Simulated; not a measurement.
# InP (F-43m): optical mode 2 T2, doublet against strain, fitted and tested on a withheld row

The database entry behind the starting cell differs from later determinations by our own check (0.1 to 0.3 % short, probably kX units), so it need not match the best structure at ambient conditions.

System: InP (F-43m), 1 P and 1 In in the cell. From the study “InP (F-43m): modes against biaxial strain in the (001) plane”.

Method: DFT PBE, scalar-relativistic, plane waves, PAW; PAW set soft_1. Settings shared by all rows: cutoff 420 eV. The gap on the mesh falls to 0.11 eV within the series; members under 0.15 eV ran without the field response. At strain (%) 4 the gap on the mesh is under 0.05 eV, where mesh and smearing no longer suit, so this member is left out. With the field response the log warns that the k mesh is coarse for the force constants too, so the frequencies are to be taken as unconverged. These are harmonic frequencies at zero temperature: anharmonic shifts, linewidths and thermal expansion are left out. Only the zone centre was solved, so an instability at another wavevector cannot show here.

Without the LO-TO term; optical modes are counted from below at rest and tracked from member to member by their patterns, and modes that stay within 0.3 cm⁻¹ of each other stand once; labels, where given, are those at rest; members with a gap under 0.05 eV are left out; the edges not held and the atoms are relaxed in each cell.

Results; the value marked ? is withheld:

| strain (%) | optical mode 2 T2, doublet (cm⁻¹) |
| --- | --- |
| -4 | 293.63 |
| -3 | 291.64 |
| -2 | 289.39 |
| -1 | 286.87 |
| 0 | ? |
| 1 | 281.09 |
| 2 | 277.80 |
| 3 | 274.30 |

In doubt: the program warns that the response may not be converged on this k-mesh (in some of the runs), which bears on the force constants and all frequencies.

Q: Choose a law, fit it, and give the withheld optical mode 2 T2, doublet (strain = 0 %).

**Law.** A mode that keeps its pattern shifts smoothly with strain, linearly at first; a cubic holds the slope and its change. In symbols, ω = c0 + c1 x + c2 x² + c3 x³, x in %, with optical mode 2 T2, doublet in cm⁻¹.

**Fit.** Least squares on 7 rows gives c0 = 284.103, c1 = -2.8974, c2 = -0.12602 and c3 = 7.3344e-4.

| strain (%) | computed | fit | computed − fit |
| --- | --- | --- | --- |
| -4 | 293.63 | 293.629 | 0.001 |
| -3 | 291.64 | 291.641 | -0.001 |
| -2 | 289.39 | 289.388 | 0.002 |
| -1 | 286.87 | 286.874 | -0.004 |
| 1 | 281.09 | 281.080 | 0.010 |
| 2 | 277.80 | 277.810 | -0.010 |
| 3 | 274.30 | 274.296 | 0.004 |

At zero strain the mode shifts by -2.9 cm⁻¹, or -1.02 %, for each percent of strain.

**Prediction.** At strain = 0 % the law predicts 284.103 cm⁻¹. The computed value is 284.13 cm⁻¹, 0.027 above the prediction (under 0.1 % of it). The row lies between fitted rows, so this is an interpolation. The miss is 4.7 times the rms residual of the fit, 0.006.

Measured cost of this study's runs, whether or not they are used above (PBE, InP, 2 atoms, cutoff 420 eV), all on 4 threads of Arm Neoverse V2, shared host:

| run | k-mesh | runs | wall time |
| --- | --- | --- | --- |
| cell relaxation | 8×8×8 | 1 | 2.7 s |
| cell relaxation | 10×10×10 | 1 | 2 s |
| cell relaxation | 20×20×20 | 8 | 8.4 to 43 s each |
| DFPT phonons | 20×20×20 | 8 | 74 s to 11 min each |

[Hosts, paths, dates, database ids (printed as entryN), source tags and the programs' standing remarks are cut or masked in the printed files.]
